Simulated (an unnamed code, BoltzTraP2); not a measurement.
**Strain and the band edges of ZnO (zincite)**

What does a small strain do to the gap and valleys of ZnO (zincite)?

Main program and level: unnamed code; DFT LDA, scalar-relativistic, plane waves, PAW.

The experiments to compare with:

“Effect of Strain and Surface Proximity on the Acceptor Grouping in ZnO” (2023, pmc:10652265) quotes from earlier work for ZnO, wurtzite (bulk crystal): band gap (experimental band gap quoted from earlier work) about 3.38 eV [literature gap quoted in the computational methods as the target for the +U parameters …].

## (1) Starting point

Symmetry: P6_3mc, No. 186, hexagonal system. Conventional cell: a = 3.249 Å, b = 3.249 Å, c = 5.206 Å, α = 90.00°, β = 90.00°, γ = 120.00°. Nearest to Zn lie 4 O at 1.97 to 1.98 Å. Nearest to O lie 4 Zn at 1.97 to 1.98 Å. Farther neighbours and most contacts between anions are not listed.

Coordinates:

```cif
data_structure
_symmetry_space_group_name_H-M 'P 1'
_symmetry_Int_Tables_number 1
_cell_length_a 3.2493
_cell_length_b 3.2493
_cell_length_c 5.2057
_cell_angle_alpha 90.000
_cell_angle_beta 90.000
_cell_angle_gamma 120.000
_cell_volume 47.60
loop_
_atom_site_label
_atom_site_type_symbol
_atom_site_fract_x
_atom_site_fract_y
_atom_site_fract_z
_atom_site_occupancy
Zn1 Zn 0.33333 0.66667 0.50000 1
Zn2 Zn 0.66667 0.33333 0.00000 1
O3 O 0.66667 0.33333 0.37901 1
O4 O 0.33333 0.66667 0.87901 1
```

## (2) The cell as tabulated

The cell keeps its given size, so that the results do not carry the functional's error in volume. The ions relax in it.

The input, input.yaml:

```yaml
crystal:
  lattice:
    - [3.249308, 0.0, 0.0]
    - [-1.624654, 2.813983, 0.0]
    - [0.0, 0.0, 5.205709]
  atoms:
    - { symbol: Zn, position: [0.333333, 0.666667, 0.5] }
    - { symbol: Zn, position: [0.666667, 0.333333, 0.0] }
    - { symbol: O, position: [0.666667, 0.333333, 0.37901] }
    - { symbol: O, position: [0.333333, 0.666667, 0.87901] }
kpoints:
  mp_grid: { grid: [9, 9, 6] }
hamiltonian:
  xc: lda
scf:
  occupations: { method: gaussian, width: 0.02 }
output:
  forces: true
  stress: true
  eigenvalues: true
  populations: true
  write_density: true
  write_potential: true
  elf: true
  volumetric_format: npy
relax:
  adjacent_minimum: "off"
  f_tol: 0.001
  max_steps: 60
```

Command:

```
$ dft run input.yaml --threads 4 --pin off --max-ram 9216MiB --backend cpu --events-out ev --progress --plain --runs-dir out
```

Numbers of over 12 decimals in the logs are rounded to 6 here.

What it wrote:

```text
[...]
atoms:
    - { symbol: Zn, position: [0.333333, 0.666667, 0.499167] }
    - { symbol: Zn, position: [0.666667, 0.333333, -0.000833166] }
    - { symbol: O, position: [0.666667, 0.333333, 0.379843] }
    - { symbol: O, position: [0.333333, 0.666667, 0.879843] }
--- Löwdin populations: 4 sites ---
  site symbol       q [e]
     0     Zn     10.5897
     1     Zn     10.5897
     2      O      7.2283
     3      O      7.2283
  spilling = 0.010112 (of n_electrons = 36.000000)
[key lines of the parts left out:]
SCF converged after 3 iterations
Free energy (F): -7603.886208 eV
Fermi energy:    7.137154 eV
P = ⅓ Tr σ = -7.0839 GPa (-70.839 kbar)
```

Run time: 5.2 s. Hardware: 4 threads of Arm Neoverse V2, shared host; peak memory 0.4 GiB.

No atom moved by 0.005 Å in the relaxation.

This step gave:

```yaml
free_energy: -7603.8862 eV
pressure: -7.084 GPa
energy_per_atom: -1900.9716 eV
volume_per_atom: 11.90 Å³
vbm_k: 0, 0, 0
cbm_k: 0, 0, 0
gap_on_the_ground_state_mesh: 0.7347 eV
direct_gap_on_the_ground_state_mesh: 0.7347 eV
```

## (3) Curvature at the band edges

Central differences along 13 directions give the curvature at each extremum. Two step lengths are used, which the caption names.

The input, input.yaml:

```yaml
crystal:
  lattice:
    - [3.2493078425, 0.0, 0.0]
    - [-1.6246539213, 2.8139831364, 0.0]
    - [0.0, 0.0, 5.205709]
  atoms:
    - { symbol: Zn, position: [0.3333333333, 0.6666666667, 0.4991668338] }
    - { symbol: Zn, position: [0.6666666667, 0.3333333333, -0.0008331662] }
    - { symbol: O, position: [0.6666666667, 0.3333333333, 0.3798431662] }
    - { symbol: O, position: [0.3333333333, 0.6666666667, 0.8798431662] }
kpoints:
  mp_grid: { grid: [9, 9, 6] }
hamiltonian:
  xc: lda
scf:
  occupations: { method: gaussian, width: 0.01 }
  n_extra_bands: 10
output:
  eigenvalues: true
  eigenstates:
    kpoints:
      - [0.0, 0.0, 0.0]
      - [0.004137147, -0.002068574, 0.0]
      - [0.0, 0.003582875, 0.0]
      - [0.0, 0.0, 0.006628115]
      - [0.002925405, 0.001070772, 0.0]
      - [0.002925405, -0.003996177, 0.0]
      - [0.002925405, -0.001462702, 0.004686785]
      - [0.002925405, -0.001462702, -0.004686785]
      [... 98 more points cut here ...]
checkpoint:
  read: start.run
  write: ck
  compress: false
  write_wavefunctions: false
  write_every: 100000
```

What it wrote:

```text
[...]
Crystal: 4 atoms, lattice volume = 47.598 Å³
Basis set: ecut = 420 eV, 941 PW (Γ)
Bands: 28, of which v1, the nominal top of the filled ones, is band 18 counted from 1 (17 counted from 0)
Symmetry: 12 space group operations
[...]
k-points: 48 of 486 (time reversal used)
[...]
--- Band table (eV; the first three rows and the last of 48) ---
  k-point 0: bands = [... 14 lower, 5.9648, 6.6854, 6.7696, 6.7696, 7.5043, 11.8421, 14.8807, 19.4294, ... 6 higher]
  k-point 1: bands = [... 14 lower, 6.0196, 6.1164, 6.7161, 6.7161, 8.1595, 11.6234, 15.0758, 19.4335, ... 6 higher]
  k-point 2: bands = [... 14 lower, 6.1693, 6.1693, 6.5719, 6.5719, 9.1556, 11.0215, 15.6697, 18.1049, ... 6 higher]
  k-point 47: bands = [... 14 lower, 4.0275, 4.0275, 5.5383, 5.5383, 14.6394, 14.6394, 14.6470, 14.6470, ... 6 higher]
[key lines of the parts left out:]
SCF converged after 2 iterations
Free energy (F): -7603.886208 eV
Fermi energy:    7.137013 eV
```

It took 3.4 s on 4 threads; peak memory 0.38 GiB.

Numbers from this step:

| Quantity | Value |
| --- | --- |
| gap | 0.7347 eV |
| least direct gap at the extrema | 0.7347 eV |

Principal masses from central differences at 0.008 and 0.03 1/Å; none where several bands meet, where no mass tensor could be fitted or where the gap at the point is too small for a parabola. Band extrema:

```tsv
band	point	k1	k2	k3	valleys in the zone	degeneracy	E - E_VBM (eV)	direct gap there (eV)	m1 (m_e)	m2 (m_e)	m3 (m_e)	DOS mass of one valley (m_e)	conductivity mass (m_e)	non-parabolicity (1/eV)
conduction	Γ	0	0	0	1	1	0.7347	0.7347	0.135	0.135	0.139	0.136	0.136	-
valence	Γ	0	0	0	1	2	0	0.7347	-	-	-	-	-	-
```

The refined gap is 0.735 eV, within a few meV of the value on the ground-state mesh.

## (4) Strained cell: uniform, +0.5 %

Uniform scaling of the cell gives the volume potentials and the stiffness against it.

The cell differs from the one that the last finished run ended in (a 3.249 → 3.266 Å, b 3.249 → 3.266 Å, c 5.206 → 5.232 Å).

The input, input.yaml:

```yaml
crystal:
  lattice:
    - [3.2655543818, 0.0, 0.0]
    - [-1.6327771909, 2.828053052, 0.0]
    - [0.0, 0.0, 5.231737545]
  atoms:
    - { symbol: Zn, position: [0.3333333333, 0.6666666667, 0.4991668338] }
    - { symbol: Zn, position: [0.6666666667, 0.3333333333, -0.0008331662] }
    - { symbol: O, position: [0.6666666667, 0.3333333333, 0.3798431662] }
    - { symbol: O, position: [0.3333333333, 0.6666666667, 0.8798431662] }
kpoints:
  mp_grid: { grid: [9, 9, 4] }
hamiltonian:
  xc: lda
scf:
  occupations: { method: gaussian, width: 0.01 }
  n_extra_bands: 8
output:
  forces: true
  stress: true
  eigenvalues: true
  eigenstates: { kpoints: [[0.0, 0.0, 0.0], [0.0, 0.0, 0.0]] }
  write_potential: true
  volumetric_format: npy
relax:
  adjacent_minimum: "off"
  f_tol: 0.002
  max_steps: 30
```

What it wrote:

```text
[...]
Crystal: 4 atoms, lattice volume = 48.316 Å³
Basis set: ecut = 420 eV, 965 PW (Γ)
Bands: 26, of which v1, the nominal top of the filled ones, is band 18 counted from 1 (17 counted from 0)
Symmetry: 12 space group operations
[...]
k-points: 36 of 324 (time reversal used)
[...]
--- Relaxed structure (2 steps of the walk, 2 accepted, 0 SCFs on fresh bases) ---
  F+E_penalty+E_count = -7603.84981258 eV   max|allowed force component| = 1.716e-3 eV/Å
  atoms:
    - { symbol: Zn, position: [0.333333, 0.666667, 0.4991668338] }
    - { symbol: Zn, position: [0.666667, 0.333333, -0.0008331662] }
    - { symbol: O, position: [0.666667, 0.333333, 0.3798431662] }
    - { symbol: O, position: [0.333333, 0.666667, 0.8798431662] }
[key lines of the parts left out:]
SCF converged after 4 iterations
Free energy (F): -7603.849813 eV
Fermi energy:    6.900841 eV
P = ⅓ Tr σ = -8.9491 GPa (-89.491 kbar)
```

Elapsed: 2.2 s, on 4 threads; peak memory 0.38 GiB.

No atom moved by 0.005 Å in the relaxation.

A gap read on the k-mesh alone can miss the band edges.

From the run's Fermi level; bands 1 to 18 are filled. Levels at the listed points:

```tsv
k1	k2	k3	band 16 (eV)	band 17 (eV)	band 18 (eV)	band 19 (eV)	band 20 (eV)	band 21 (eV)
0	0	0	-0.4334	-0.356	-0.356	0.3559	4.662	7.707
0	0	0	-0.4334	-0.356	-0.356	0.3559	4.662	7.707
```

The pressure is -8.95 GPa.

## (5) Strained cell: uniform, -0.5 %

The same strain reversed: the difference of the two runs gives the linear term.

The cell differs from the one that the last finished run ended in (a 3.266 → 3.233 Å, b 3.266 → 3.233 Å, c 5.232 → 5.180 Å).

input.yaml, as its differences from that of step 4:

```diff
@@ -2,5 +2,5 @@
   lattice:
-    - [3.2655543818, 0.0, 0.0]
-    - [-1.6327771909, 2.828053052, 0.0]
-    - [0.0, 0.0, 5.231737545]
+    - [3.2330613033, 0.0, 0.0]
+    - [-1.6165306517, 2.7999132207, 0.0]
+    - [0.0, 0.0, 5.179680455]
   atoms:
```

What it wrote:

```text
[...]
Crystal: 4 atoms, lattice volume = 46.888 Å³
Basis set: ecut = 420 eV, 941 PW (Γ)
Bands: 26, of which v1, the nominal top of the filled ones, is band 18 counted from 1 (17 counted from 0)
Symmetry: 12 space group operations
[...]
k-points: 36 of 324 (time reversal used)
[...]
--- Relaxed structure (2 steps of the walk, 2 accepted, 0 SCFs on fresh bases) ---
  F+E_penalty+E_count = -7603.91301829 eV   max|allowed force component| = 1.685e-3 eV/Å
  atoms:
    - { symbol: Zn, position: [0.333333, 0.666667, 0.499161] }
    - { symbol: Zn, position: [0.666667, 0.333333, -0.000838617] }
    - { symbol: O, position: [0.666667, 0.333333, 0.379849] }
    - { symbol: O, position: [0.333333, 0.666667, 0.879849] }
[key lines of the parts left out:]
SCF converged after 3 iterations
Free energy (F): -7603.913018 eV
Fermi energy:    7.377821 eV
P = ⅓ Tr σ = -5.0821 GPa (-50.821 kbar)
```

Elapsed: 2.1 s, on 4 threads; peak memory 0.38 GiB.

No atom moved by 0.005 Å in the relaxation.

From the run's Fermi level; bands 1 to 18 are filled. Levels at the listed points:

```tsv
k1	k2	k3	band 16 (eV)	band 17 (eV)	band 18 (eV)	band 19 (eV)	band 20 (eV)	band 21 (eV)
0	0	0	-0.4692	-0.3795	-0.3795	0.3794	4.749	7.782
0	0	0	-0.4692	-0.3795	-0.3795	0.3794	4.749	7.782
```

The pressure is -5.08 GPa.

## (6) Strained cell: along x, +0.5 %

A stretch along x gives the potentials and stresses for that axis.

The cell differs from the one that the last finished run ended in (a 3.233 → 3.266 Å, b 3.233 → 3.253 Å, c 5.180 → 5.206 Å).

input.yaml, as its differences from that of step 5:

```diff
@@ -2,5 +2,5 @@
   lattice:
-    - [3.2330613033, 0.0, 0.0]
-    - [-1.6165306517, 2.7999132207, 0.0]
-    - [0.0, 0.0, 5.179680455]
+    - [3.2655543818, 0.0, 0.0]
+    - [-1.6327771909, 2.8139831364, 0.0]
+    - [0.0, 0.0, 5.205709]
   atoms:
```

What it wrote:

```text
[...]
Crystal: 4 atoms, lattice volume = 47.836 Å³
Basis set: ecut = 420 eV, 957 PW (Γ)
Bands: 26, of which v1, the nominal top of the filled ones, is band 18 counted from 1 (17 counted from 0)
Symmetry: 4 space group operations
[...]
k-points: 75 of 324 (time reversal used)
[...]
--- Relaxed structure (4 steps of the walk, 4 accepted, 0 SCFs on fresh bases) ---
  F+E_penalty+E_count = -7603.87396059 eV   max|allowed force component| = 9.659e-4 eV/Å
  atoms:
    - { symbol: Zn, position: [0.333013, 0.666025, 0.498885] }
    - { symbol: Zn, position: [0.666987, 0.333975, -0.00111482] }
    - { symbol: O, position: [0.667143, 0.334286, 0.380125] }
    - { symbol: O, position: [0.332857, 0.665714, 0.880125] }
[key lines of the parts left out:]
SCF converged after 2 iterations
Free energy (F): -7603.873961 eV
Fermi energy:    7.060640 eV
P = ⅓ Tr σ = -7.7287 GPa (-77.287 kbar)
```

Wall time 6.8 s (4 threads); peak memory 0.43 GiB; 26 s of CPU time.

Hardly anything moved in the relaxation; the energy changed by under 0.2 meV an atom.

From the run's Fermi level; bands 1 to 18 are filled. Levels at the listed points:

```tsv
k1	k2	k3	band 16 (eV)	band 17 (eV)	band 18 (eV)	band 19 (eV)	band 20 (eV)	band 21 (eV)
0	0	0	-0.4481	-0.3754	-0.3619	0.3619	4.677	7.749
0	0	0	-0.4481	-0.3754	-0.3619	0.3619	4.677	7.749
```

## (7) Strained cell: along x, -0.5 %

The opposite sign, so that central differences cancel the even orders.

The cell differs from the one that the last finished run ended in (a 3.266 → 3.233 Å, b 3.253 → 3.245 Å, γ 120.1 → 119.9°).

input.yaml, as its differences from that of step 6:

```diff
@@ -2,4 +2,4 @@
   lattice:
-    - [3.2655543818, 0.0, 0.0]
-    - [-1.6327771909, 2.8139831364, 0.0]
+    - [3.2330613033, 0.0, 0.0]
+    - [-1.6165306517, 2.8139831364, 0.0]
     - [0.0, 0.0, 5.205709]
```

What it wrote:

```text
[...]
Crystal: 4 atoms, lattice volume = 47.360 Å³
Basis set: ecut = 420 eV, 941 PW (Γ)
Bands: 26, of which v1, the nominal top of the filled ones, is band 18 counted from 1 (17 counted from 0)
Symmetry: 4 space group operations
[...]
k-points: 75 of 324 (time reversal used)
[...]
--- Relaxed structure (4 steps of the walk, 4 accepted, 0 SCFs on fresh bases) ---
  F+E_penalty+E_count = -7603.89618414 eV   max|allowed force component| = 2.442e-4 eV/Å
  atoms:
    - { symbol: Zn, position: [0.333599, 0.667199, 0.499451] }
    - { symbol: Zn, position: [0.666401, 0.332801, -0.000549016] }
    - { symbol: O, position: [0.666141, 0.332282, 0.379559] }
    - { symbol: O, position: [0.333859, 0.667718, 0.879559] }
[key lines of the parts left out:]
SCF converged after 2 iterations
Free energy (F): -7603.896184 eV
Fermi energy:    7.220122 eV
P = ⅓ Tr σ = -6.4334 GPa (-64.334 kbar)
```

Elapsed: 6.8 s, on 4 threads; peak memory 0.43 GiB.

Hardly anything moved in the relaxation; the energy changed by under 0.2 meV an atom.

From the run's Fermi level; bands 1 to 18 are filled. Levels at the listed points:

```tsv
k1	k2	k3	band 16 (eV)	band 17 (eV)	band 18 (eV)	band 19 (eV)	band 20 (eV)	band 21 (eV)
0	0	0	-0.4605	-0.3794	-0.3666	0.3666	4.727	7.733
0	0	0	-0.4605	-0.3794	-0.3666	0.3666	4.727	7.733
```

[end of part 1 of 2]

[Launcher and loader lines and one remark on files are left out of these logs.]

[Logs are printed without paths, hosts, clocks, repeated set-up lines and the standing remarks that a program may print on its own settings, such as how far it seeks lower states.]

[Hosts, paths, dates, database ids (printed as entryN), source tags and the programs' standing remarks are cut or masked in the printed files.]
